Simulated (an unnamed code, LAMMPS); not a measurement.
## Free surface of aqueous H3O+ and triflate, 4.3 mol of acid per kg of water at 360 K (153 atoms): a reference run and its variants

The cell holds 153 atoms: 51 O, 3 S, 3 C, 9 F and 87 H. Cell: a = 11.723 Å, b = 11.723 Å, c = 21.817 Å, α = 90.0°, β = 90.0°, γ = 90.0°. 39 H2O, 3 H3O+, 3 triflate placed at random, at 1.23 g/cm³, as a film with 10 Å of vacuum; overlaps pushed apart, then 10 ps at 400 K with MMFF94 bonds, angles, torsions, charges and radii (Halgren, J. Comput. Chem. 17, 490 (1996)) in harmonic and 12-6 forms; SPC/E water (Berendsen, Grigera and Straatsma, J. Phys. Chem. 91, 6269 (1987)); charges of ions scaled by 0.85. Snapshot after 20 ps at 360 K and fixed volume. Vacuum lies along c.

Geometry: as in the input.

Reference run: Kohn-Sham DFT, PBE+D4, PAW (set soft_2), plane waves (unnamed code), cutoff 420 eV, Γ point, fixed occupations.

- r.m.s. force component: 0.7571 eV/Å
- gap (highest filled to lowest empty level): 3.437 eV
- SCF cycles: 9
- time: 15 s on 8 threads of Intel Xeon Platinum 8559C (Emerald Rapids), shared host

Variants, in no order:
A. isolated slab (cell lengthened by the program)
B. dispersion off
C. k-mesh 2×2×1

Q: Order the variants from the smallest to the largest r.m.s. change of the forces.

C, B, A.

| variant | Δ force, r.m.s. (meV/Å) | share of r.m.s. force (%) |
| --- | --- | --- |
| C. k-mesh 2×2×1 | 0.566 | 0.0748 |
| B. dispersion off | 8.03 | 1.06 |
| A. isolated slab (cell lengthened by the program) | 22.6 | 2.99 |

[Hosts, paths, dates, database ids (printed as entryN), source tags and the programs' standing remarks are cut or masked in the printed files.]

[The MMFF94 radii named for the starting cell were scaled by 0.96; in molecules described by MMFF94, hydrogen bound to N, O or S took a small fixed 12-6 site in their place.]
